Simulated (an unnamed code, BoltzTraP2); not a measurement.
# Strain and the band edges of NaYS2

Aim: how do the band edges of NaYS2 move and split under small strains?

Method: DFT LDA, scalar-relativistic, plane waves, PAW, in the unnamed code.

## (1) Set-up

Symmetry: R-3m, No. 166, trigonal system. Conventional cell: a = 3.960 Å, b = 3.960 Å, c = 19.867 Å, α = 90.00°, β = 90.00°, γ = 120.00°. Na has 6 S at 2.91 Å nearest. Nearest to Y lie 6 S at 2.74 Å. Nearest to S lie 3 Y at 2.74 Å and 3 Na at 2.91 Å. Farther neighbours and most contacts between anions are not listed.

## (2) Run at the given cell

The cell keeps its given size, so that the results do not carry the functional's error in volume. The ions relax in it.

input.yaml

```yaml
crystal:
  lattice:
    - [1.9802, 1.143269, 6.622333]
    - [-1.9802, 1.143269, 6.622333]
    - [0.0, -2.286538, 6.622333]
  atoms:
    - { symbol: Na, position: [1.0, 0.0, 0.0] }
    - { symbol: "Y", position: [0.5, 0.5, 0.5] }
    - { symbol: S, position: [0.2426, 0.2426, 0.2426] }
    - { symbol: S, position: [0.7574, 0.7574, 0.7574] }
kpoints:
  mp_grid: { grid: [9, 9, 9] }
hamiltonian:
  xc: lda
scf:
  occupations: { method: gaussian, width: 0.02 }
output:
  forces: true
  stress: true
  eigenvalues: true
  populations: true
  write_density: true
  write_potential: true
  elf: true
  volumetric_format: npy
relax:
  adjacent_minimum: "off"
  f_tol: 0.001
  max_steps: 60
```

Run with:

```console
$ dft run input.yaml --threads 2 --pin off --max-ram 5120MiB --backend cpu --events-out ev --progress --plain --runs-dir out
```

Numbers of over 12 decimals in the logs are rounded to 6 here.

Output:

```text
[...]
atoms:
    - { symbol: Na, position: [1.0, -5.551115123125783e-17, 0.0] }
    - { symbol: Y, position: [0.5, 0.5, 0.5] }
    - { symbol: S, position: [0.241509, 0.241509, 0.241509] }
    - { symbol: S, position: [0.758491, 0.758491, 0.758491] }
--- Löwdin populations: 4 sites ---
  site symbol       q [e]
     0     Na      8.3410
     1      Y     10.3544
     2      S      6.5991
     3      S      6.5991
  spilling = 0.003322 (of n_electrons = 32.000000)
[key lines of the parts left out:]
SCF converged after 4 iterations
Free energy (F): -6958.869224 eV
Fermi energy:    6.528824 eV
P = ⅓ Tr σ = -2.6772 GPa (-26.772 kbar)
```

It took 17 s on 2 threads of Arm Neoverse V2, shared host; peak memory 0.44 GiB; 34 s of CPU time.

The steps of the relaxation:

```
step  energy less that of the first step (eV)  largest force component (eV/Å)
   1                                   0.0000                          0.1772
   2                                   0.0017                          0.2142
   3                                  -0.0038                          0.0046
   4                                  -0.0038                          0.0000
```

Relaxation step 2 was tried and not accepted.

The run keeps the 12 symmetry operations that it works with, so distortions that break them were not tested.

The atoms that moved most (Å):

```
atom     dx     dy      dz  length
  S3  0.000  0.000  -0.022   0.022
  S4  0.000  0.000   0.022   0.022
```

Final coordinates:

```xyz
4
Lattice="1.9802 1.1433 6.6223 -1.9802 1.1433 6.6223 0.0000 -2.2865 6.6223" Properties=species:S:1:pos:R:3 pbc="T T T"
Na    1.9802    1.1433    6.6223
Y     0.0000    0.0000    9.9335
S     0.0000    0.0000    4.7981
S     0.0000    0.0000   15.0689
```

This step gave:

* free energy: -6958.8692 eV
* pressure: -2.677 GPa
* energy per atom: -1739.7173 eV
* volume per atom: 22.49 Å³
* VBM k: 0, 0, 0
* CBM k: 0.1111, -0.4444, -0.4444
* gap on the ground-state mesh: 2.176 eV
* direct gap on the ground-state mesh: 2.997 eV

The relaxation ends 1.0 meV an atom lower, with a largest force component of 3.6e-5 eV/Å.

## (3) Effective masses

The curvature is taken from levels at small steps around each extremum, in 13 directions and at two step lengths.

input.yaml

```yaml
crystal:
  lattice:
    - [1.9801999974, 1.1432690015, 6.622333]
    - [-1.9801999974, 1.1432690015, 6.622333]
    - [0.0, -2.286538003, 6.622333]
  atoms:
    - { symbol: Na, position: [1.0, 0.0, 0.0] }
    - { symbol: "Y", position: [0.5, 0.5, 0.5] }
    - { symbol: S, position: [0.2415094488, 0.2415094488, 0.2415094488] }
    - { symbol: S, position: [0.7584905512, 0.7584905512, 0.7584905512] }
kpoints:
  mp_grid: { grid: [9, 9, 9] }
hamiltonian:
  xc: lda
scf:
  occupations: { method: gaussian, width: 0.01 }
  n_extra_bands: 10
output:
  eigenvalues: true
  eigenstates:
    kpoints:
      - [3.465e-06, -0.499998018, -0.499998018]
      - [0.002524734, -0.502519287, -0.499998018]
      - [0.00145912, -0.498542363, -0.502909329]
      - [0.008435281, -0.491566202, -0.491566202]
      - [0.002815575, -0.500751521, -0.502056626]
      - [0.000756967, -0.502810128, -0.497939411]
      - [0.007748466, -0.49581863, -0.494035824]
      - [-0.004175923, -0.507743019, -0.505960213]
      [... 98 more points cut here ...]
checkpoint:
  read: start.run
  write: ck
  compress: false
  write_wavefunctions: false
  write_every: 100000
```

Output:

```text
Warning: checkpoint.read: basis.fft_grid_basis: the saved state records [[1, -1, 0], [0, 1, 0], [0, -1, 1]]; without it this run's FFT boxes would lie on [[1, 0, -1], [0, 1, -1], [0, 0, 1]]; this run lays them on the saved basis, on which the saved density and orbitals are stored
[...]
Crystal: 4 atoms, lattice volume = 89.954 Å³
Basis set: ecut = 420 eV, 1763 PW (Γ), FFT grids on a1−a2, a2, −a2+a3
[...]
--- Band table (eV; the first three rows and the last of 85) ---
  k-point 0: bands = [... 12 lower, 3.7667, 5.2763, 5.4408, 5.4408, 8.8061, 8.8061, 9.2745, 9.3292, ... 6 higher]
  k-point 1: bands = [... 12 lower, 3.8062, 4.8831, 5.2833, 5.3355, 8.7268, 9.0692, 9.3581, 9.8453, ... 6 higher]
  k-point 2: bands = [... 12 lower, 3.8624, 3.8832, 4.9866, 5.1960, 8.4824, 9.6280, 9.6396, 10.3556, ... 6 higher]
  k-point 84: bands = [... 12 lower, 3.8594, 4.4824, 4.8638, 5.1843, 8.6579, 9.0937, 9.3704, 10.2904, ... 6 higher]
[key lines of the parts left out:]
SCF converged after 3 iterations
Free energy (F): -6958.869224 eV
Fermi energy:    6.528900 eV
```

The job ended after 8.3 s (2 threads; peak memory 0.43 GiB).

Numbers from this step:

* gap: 2.147 eV
* least direct gap at the extrema: 2.974 eV

Principal masses from central differences at 0.008 and 0.03 1/Å; none where several bands meet, where no mass tensor could be fitted or where the gap at the point is too small for a parabola. Band extrema:

```
      band  point  k1    k2    k3  valleys in the zone  degeneracy  E - E_VBM (eV)  direct gap there (eV)  m1 (m_e)  m2 (m_e)  m3 (m_e)  DOS mass of one valley (m_e)  conductivity mass (m_e)  non-parabolicity (1/eV)
conduction      F   0  -0.5  -0.5                    3           1           2.147                  2.974     0.335     0.481         2                         0.686                    0.539                        -
   valence      Γ   0     0     0                    1           2               0                  3.365         -         -         -                             -                        -                        -
```

The refined gap is 2.147 eV, 29 meV under the value on the ground-state mesh, which misses an extremum.

## (4) Strained cell: uniform, +0.5 %

Uniform scaling of the cell gives the volume potentials and the stiffness against it.

The cell differs from the one that the last finished run ended in (a 7.006 → 7.041 Å, b 7.006 → 7.041 Å, c 7.006 → 7.041 Å).

input.yaml

```yaml
crystal:
  lattice:
    - [1.9901009973, 1.1489853465, 6.655444665]
    - [-1.9901009973, 1.1489853465, 6.655444665]
    - [0.0, -2.2979706931, 6.655444665]
  atoms:
    - { symbol: Na, position: [1.0, 0.0, 0.0] }
    - { symbol: "Y", position: [0.5, 0.5, 0.5] }
    - { symbol: S, position: [0.2415094488, 0.2415094488, 0.2415094488] }
    - { symbol: S, position: [0.7584905512, 0.7584905512, 0.7584905512] }
kpoints:
  mp_grid: { grid: [6, 6, 6] }
hamiltonian:
  xc: lda
scf:
  occupations: { method: gaussian, width: 0.01 }
  n_extra_bands: 8
output:
  forces: true
  stress: true
  eigenvalues: true
  eigenstates:
    kpoints:
      - [-3.465e-06, 0.5, 0.5]
      - [0.5, -3.465e-06, 0.5]
      - [0.5, 0.5, -3.465e-06]
      - [0.0, 0.0, 0.0]
  write_potential: true
  volumetric_format: npy
relax:
  adjacent_minimum: "off"
  f_tol: 0.002
  max_steps: 30
```

Output:

```text
[...]
Crystal: 4 atoms, lattice volume = 91.310 Å³
Basis set: ecut = 420 eV, 1799 PW (Γ), FFT grids on a1−a2, a2, −a2+a3
Bands: 24, of which v1, the nominal top of the filled ones, is band 16 counted from 1 (15 counted from 0)
Symmetry: 12 space group operations
[...]
k-points: 32 of 216
[...]
--- Relaxed structure (4 steps of the walk, 3 accepted, 0 SCFs on fresh bases) ---
  F+E_penalty+E_count = -6958.84216933 eV   max|allowed force component| = 5.768e-4 eV/Å
  atoms:
    - { symbol: Na, position: [1.0, 1.1102230246251565e-16, 0.0] }
    - { symbol: Y, position: [0.500000, 0.500000, 0.5] }
    - { symbol: S, position: [0.240928, 0.240928, 0.240928] }
    - { symbol: S, position: [0.759072, 0.759072, 0.759072] }
[key lines of the parts left out:]
SCF converged after 3 iterations
Free energy (F): -6958.842169 eV
Fermi energy:    6.379778 eV
P = ⅓ Tr σ = -3.2719 GPa (-32.719 kbar)
```

It took 7.4 s on 2 threads; peak memory 0.37 GiB.

Step by step:

```
step  energy less that of the first step (eV)  largest force component (eV/Å)
   1                                   0.0000                          0.0920
   2                                   0.0003                          0.1032
   3                                  -0.0011                          0.0006
   4                                  -0.0011                          0.0006
```

Relaxation step 2 was tried and not accepted.

Forces are held to the 12 operations that the run works with; a distortion that breaks them can't arise in this run.

The atoms that moved most (Å):

```
atom     dx     dy      dz  length
  S4  0.000  0.000   0.012   0.012
  S3  0.000  0.000  -0.012   0.012
```

The relaxed structure:

```
Na Y S
1.0
     1.99010    1.14899    6.65544
    -1.99010    1.14899    6.65544
     0.00000   -2.29797    6.65544
Na Y S
1 1 2
Cartesian
  1.9901 1.1490 6.6554
  0.0000 0.0000 9.9832
  0.0000 0.0000 4.8105
  0.0000 0.0000 15.1559
```

From the run's Fermi level; bands 1 to 16 are filled. Levels at the listed points:

```
 k1   k2   k3  band 14 (eV)  band 15 (eV)  band 16 (eV)  band 17 (eV)  band 18 (eV)  band 19 (eV)
  0  0.5  0.5        -2.339        -1.932        -1.915         1.094          3.86         3.951
0.5    0  0.5        -2.339        -1.932        -1.915         1.094          3.86         3.951
0.5  0.5    0        -2.339        -1.932        -1.915         1.094          3.86         3.951
  0    0    0        -1.254        -1.094        -1.094         2.268         2.268         2.688
```

The pressure is -3.27 GPa.

## (5) Strained cell: uniform, -0.5 %

The same strain reversed: the difference of the two runs gives the linear term.

The cell differs from the one that the last finished run ended in (a 7.041 → 6.971 Å, b 7.041 → 6.971 Å, c 7.041 → 6.971 Å).

input.yaml, as its differences from that of step 4:

```diff
@@ -2,5 +2,5 @@
   lattice:
-    - [1.9901009973, 1.1489853465, 6.655444665]
-    - [-1.9901009973, 1.1489853465, 6.655444665]
-    - [0.0, -2.2979706931, 6.655444665]
+    - [1.9702989974, 1.1375526565, 6.589221335]
+    - [-1.9702989974, 1.1375526565, 6.589221335]
+    - [0.0, -2.275105313, 6.589221335]
   atoms:
```

Output:

```text
[...]
Crystal: 4 atoms, lattice volume = 88.611 Å³
Basis set: ecut = 420 eV, 1751 PW (Γ), FFT grids on a1−a2, a2, −a2+a3
Bands: 24, of which v1, the nominal top of the filled ones, is band 16 counted from 1 (15 counted from 0)
Symmetry: 12 space group operations
[...]
k-points: 32 of 216
[...]
--- Relaxed structure (4 steps of the walk, 3 accepted, 0 SCFs on fresh bases) ---
  F+E_penalty+E_count = -6958.88695422 eV   max|allowed force component| = 1.248e-3 eV/Å
  atoms:
    - { symbol: Na, position: [1.0, 0.0, -5.551115123125783e-17] }
    - { symbol: Y, position: [0.5, 0.5, 0.5] }
    - { symbol: S, position: [0.242067, 0.242067, 0.242067] }
    - { symbol: S, position: [0.757933, 0.757933, 0.757933] }
[key lines of the parts left out:]
SCF converged after 3 iterations
Free energy (F): -6958.886954 eV
Fermi energy:    6.653261 eV
P = ⅓ Tr σ = -2.0044 GPa (-20.044 kbar)
```

Run time: 7.2 s. Hardware: 2 threads; peak memory 0.37 GiB.

Step by step:

```
step  energy less that of the first step (eV)  largest force component (eV/Å)
   1                                   0.0000                          0.0947
   2                                   0.0003                          0.1057
   3                                  -0.0011                          0.0012
   4                                  -0.0011                          0.0012
```

Relaxation step 2 was tried and not accepted.

Forces are held to the 12 operations that the run works with; a distortion that breaks them can't arise in this run.

The atoms that moved most (Å):

```
atom     dx     dy      dz  length
  S4  0.000  0.000  -0.011   0.011
  S3  0.000  0.000   0.011   0.011
```

Final coordinates:

```xyz
4
Lattice="1.9703 1.1376 6.5892 -1.9703 1.1376 6.5892 0.0000 -2.2751 6.5892" Properties=species:S:1:pos:R:3 pbc="T T T"
Na    1.9703    1.1376    6.5892
Y     0.0000    0.0000    9.8838
S     0.0000    0.0000    4.7851
S     0.0000    0.0000   14.9826
```

From the run's Fermi level; bands 1 to 16 are filled. Levels at the listed points:

```
 k1   k2   k3  band 14 (eV)  band 15 (eV)  band 16 (eV)  band 17 (eV)  band 18 (eV)  band 19 (eV)
  0  0.5  0.5        -2.364        -1.932        -1.886         1.052         4.037         4.053
0.5    0  0.5        -2.364        -1.932        -1.886         1.052         4.037         4.053
0.5  0.5    0        -2.364        -1.932        -1.886         1.052         4.037         4.053
  0    0    0         -1.22        -1.052        -1.052         2.313         2.313         2.772
```

The pressure is -2.00 GPa.

## (6) Strained cell: along x, +0.5 %

A stretch along x gives the potentials and stresses for that axis.

input.yaml, as its differences from that of step 5:

```diff
@@ -2,5 +2,5 @@
   lattice:
-    - [1.9702989974, 1.1375526565, 6.589221335]
-    - [-1.9702989974, 1.1375526565, 6.589221335]
-    - [0.0, -2.275105313, 6.589221335]
+    - [1.9901009973, 1.1432690015, 6.622333]
+    - [-1.9901009973, 1.1432690015, 6.622333]
+    - [0.0, -2.286538003, 6.622333]
   atoms:
```

Output:

```text
[...]
Crystal: 4 atoms, lattice volume = 90.404 Å³
Basis set: ecut = 420 eV, 1775 PW (Γ), FFT grids on a1−a2, a2, −a2+a3
Bands: 24, of which v1, the nominal top of the filled ones, is band 16 counted from 1 (15 counted from 0)
Symmetry: 4 space group operations
[...]
k-points: 68 of 216
[...]
--- Relaxed structure (4 steps of the walk, 3 accepted, 0 SCFs on fresh bases) ---
  F+E_penalty+E_count = -6958.85881705 eV   max|allowed force component| = 1.543e-3 eV/Å
  atoms:
    - { symbol: Na, position: [1.0, -5.551115123125783e-17, 0.0] }
    - { symbol: Y, position: [0.5, 0.5, 0.5] }
    - { symbol: S, position: [0.241069, 0.241069, 0.241886] }
    - { symbol: S, position: [0.758931, 0.758931, 0.758114] }
[key lines of the parts left out:]
SCF converged after 2 iterations
Free energy (F): -6958.858817 eV
Fermi energy:    6.473161 eV
P = ⅓ Tr σ = -2.8998 GPa (-28.998 kbar)
```

Run time: 14 s. Hardware: 2 threads; peak memory 0.42 GiB.

No atom moved by 0.005 Å in the relaxation.

From the run's Fermi level; bands 1 to 16 are filled. Levels at the listed points:

```
 k1   k2   k3  band 14 (eV)  band 15 (eV)  band 16 (eV)  band 17 (eV)  band 18 (eV)  band 19 (eV)
  0  0.5  0.5        -2.338        -1.935        -1.906         1.077         3.896         3.984
0.5    0  0.5        -2.338        -1.935        -1.906         1.077         3.896         3.984
0.5  0.5    0         -2.35        -1.932        -1.922         1.082         3.916          3.97
  0    0    0        -1.239        -1.097        -1.077         2.257         2.292         2.755
```

## (7) Strained cell: along x, -0.5 %

The opposite sign, so that central differences cancel the even orders.

input.yaml, as its differences from that of step 6:

```diff
@@ -2,4 +2,4 @@
   lattice:
-    - [1.9901009973, 1.1432690015, 6.622333]
-    - [-1.9901009973, 1.1432690015, 6.622333]
+    - [1.9702989974, 1.1432690015, 6.622333]
+    - [-1.9702989974, 1.1432690015, 6.622333]
     - [0.0, -2.286538003, 6.622333]
```

Output:

```text
[...]
Crystal: 4 atoms, lattice volume = 89.504 Å³
Basis set: ecut = 420 eV, 1763 PW (Γ), FFT grids on a1−a2, a2, −a2+a3
Bands: 24, of which v1, the nominal top of the filled ones, is band 16 counted from 1 (15 counted from 0)
Symmetry: 4 space group operations
[...]
k-points: 68 of 216
[...]
--- Relaxed structure (4 steps of the walk, 3 accepted, 0 SCFs on fresh bases) ---
  F+E_penalty+E_count = -6958.87442527 eV   max|allowed force component| = 1.978e-3 eV/Å
  atoms:
    - { symbol: Na, position: [1.0, -5.551115123125783e-17, 0.0] }
    - { symbol: Y, position: [0.5, 0.5, 0.5] }
    - { symbol: S, position: [0.241929, 0.241929, 0.241132] }
    - { symbol: S, position: [0.758071, 0.758071, 0.758868] }
[key lines of the parts left out:]
SCF converged after 2 iterations
Free energy (F): -6958.874425 eV
Fermi energy:    6.564802 eV
P = ⅓ Tr σ = -2.4197 GPa (-24.197 kbar)
```

Run time: 14 s. Hardware: 2 threads; peak memory 0.42 GiB; 28 s of CPU time.

No atom moved by 0.005 Å in the relaxation.

From the run's Fermi level; bands 1 to 16 are filled. Levels at the listed points:

```
 k1   k2   k3  band 14 (eV)  band 15 (eV)  band 16 (eV)  band 17 (eV)  band 18 (eV)  band 19 (eV)
  0  0.5  0.5        -2.372        -1.938        -1.902         1.061         3.997         3.999
0.5    0  0.5        -2.372        -1.938        -1.902         1.061         3.997         3.999
0.5  0.5    0        -2.361         -1.95        -1.875         1.056         3.989         4.011
  0    0    0        -1.245        -1.076        -1.056          2.28         2.317         2.745
```

## (8) Strained cell: along z, +0.5 %

A stretch along z gives the potentials and stresses for that axis.

The cell differs from the one that the last finished run ended in (a 7.003 → 7.037 Å, b 7.003 → 7.037 Å, c 7.006 → 7.037 Å).

input.yaml, as its differences from that of step 7:

```diff
@@ -2,5 +2,5 @@
   lattice:
-    - [1.9702989974, 1.1432690015, 6.622333]
-    - [-1.9702989974, 1.1432690015, 6.622333]
-    - [0.0, -2.286538003, 6.622333]
+    - [1.9801999974, 1.1432690015, 6.655444665]
+    - [-1.9801999974, 1.1432690015, 6.655444665]
+    - [0.0, -2.286538003, 6.655444665]
   atoms:
```

Output:

```text
[...]
Crystal: 4 atoms, lattice volume = 90.404 Å³
Basis set: ecut = 420 eV, 1763 PW (Γ), FFT grids on a1−a2, a2, −a2+a3
Bands: 24, of which v1, the nominal top of the filled ones, is band 16 counted from 1 (15 counted from 0)
Symmetry: 12 space group operations
[...]
k-points: 32 of 216
[...]
--- Relaxed structure (4 steps of the walk, 3 accepted, 0 SCFs on fresh bases) ---
  F+E_penalty+E_count = -6958.86010102 eV   max|allowed force component| = 1.860e-4 eV/Å
  atoms:
    - { symbol: Na, position: [1.000000, 0.0, -5.551115123125783e-17] }
    - { symbol: Y, position: [0.500000, 0.500000, 0.500000] }
    - { symbol: S, position: [0.241264, 0.241264, 0.241264] }
    - { symbol: S, position: [0.758736, 0.758736, 0.758736] }
[key lines of the parts left out:]
SCF converged after 3 iterations
Free energy (F): -6958.860101 eV
Fermi energy:    6.470868 eV
P = ⅓ Tr σ = -2.8176 GPa (-28.176 kbar)
```

The job ended after 7.3 s (2 threads; peak memory 0.38 GiB; 14 s of CPU time).

From the run's Fermi level; bands 1 to 16 are filled. Levels at the listed points:

```
 k1   k2   k3  band 14 (eV)  band 15 (eV)  band 16 (eV)  band 17 (eV)  band 18 (eV)  band 19 (eV)
  0  0.5  0.5        -2.366        -1.945        -1.895         1.073         3.953         3.973
0.5    0  0.5        -2.366        -1.945        -1.895         1.073         3.953         3.973
0.5  0.5    0        -2.366        -1.945        -1.895         1.073         3.953         3.973
  0    0    0        -1.261        -1.073        -1.073         2.291         2.291         2.711
```

[end of part 1 of 2]

[Launcher and loader lines and one remark on files are left out of these logs.]

[Logs are printed without paths, hosts, clocks, repeated set-up lines and the standing remarks that a program may print on its own settings, such as how far it seeks lower states.]

[Hosts, paths, dates, database ids (printed as entryN), source tags and the programs' standing remarks are cut or masked in the printed files.]
